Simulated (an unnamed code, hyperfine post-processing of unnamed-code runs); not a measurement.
# Reading the 31P spectrum of LiFePO4

Calculated values: DFT, PBEsol+U, plane-wave PAW, default files (PAW set soft_2), collinear spin, scalar-relativistic (unnamed code), contact and point-dipole shifts scaled to 320 K with Θ = 0 K (a pure Curie law); spin-only moments, above the ordering temperature.

```
Fe P O Li
1.0
     2.76150   -4.12825    0.00000
     2.76150    4.12825    0.00000
     0.00000    0.00000    6.15830
Fe P O Li
2 2 8 2
Direct
  0.00000 0.00000 0.50000
  0.00000 0.00000 0.00000
  0.35058 0.64942 0.75000
  0.64942 0.35058 0.25000
  0.75371 0.24629 0.45616
  0.24629 0.75371 0.95616
  0.24629 0.75371 0.54384
  0.75371 0.24629 0.04384
  0.30882 0.24168 0.25000
  0.69118 0.75832 0.75000
  0.24168 0.30882 0.75000
  0.75832 0.69118 0.25000
  0.66498 0.33502 0.75000
  0.33502 0.66498 0.25000
```

31P MAS at 9.4 T (162.2 MHz), 20 kHz, 320 K; contact and dipolar shift alone, no orbital or quadrupolar part; lines under 1.5 % of the strongest are left out. Lines of the NMR spectrum (strongest = 100):

| position (ppm) | intensity |
| --- | --- |
| 11124.4 | 3.9 |
| 11247.7 | 12 |
| 11371.1 | 29 |
| 11494.4 | 46 |
| 11617.7 | 50 |
| 11741.1 | 28 |
| 11864.4 | 65 |
| 11987.7 | 94 |
| 12111.1 | 100 |
| 12234.4 | 39 |
| 12357.7 | 12 |
| 12481.1 | 2.7 |

Q: Find the isotropic shifts among the lines and assign them to the P sites.

Sidebands are spaced by 123 ppm (the spinning rate over the resonance of 162.2 MHz). An isotropic line need not be the tallest: it is the area-weighted centre of its own family of sidebands, and the one that stays put when the rate is changed. Isotropic shifts: 11864 ppm for atom 3 and the 1 atom equivalent to it (6 Fe through links of 129 to 132° (6)), reduced anisotropy -640 ppm.

The run (unnamed code, SCF and fields at the nuclei, PBEsol+U, spin-polarised, LiFePO4, 14 atoms, k-mesh 5×5×4, cutoff 420 eV) took 1.7 min on 4 threads of Arm Neoverse V1, shared host.

[Logs are printed without paths, hosts, clocks, repeated set-up lines and the standing remarks that a program may print on its own settings, such as how far it seeks lower states.]

[Hosts, paths, dates, database ids (printed as entryN), source tags and the programs' standing remarks are cut or masked in the printed files.]
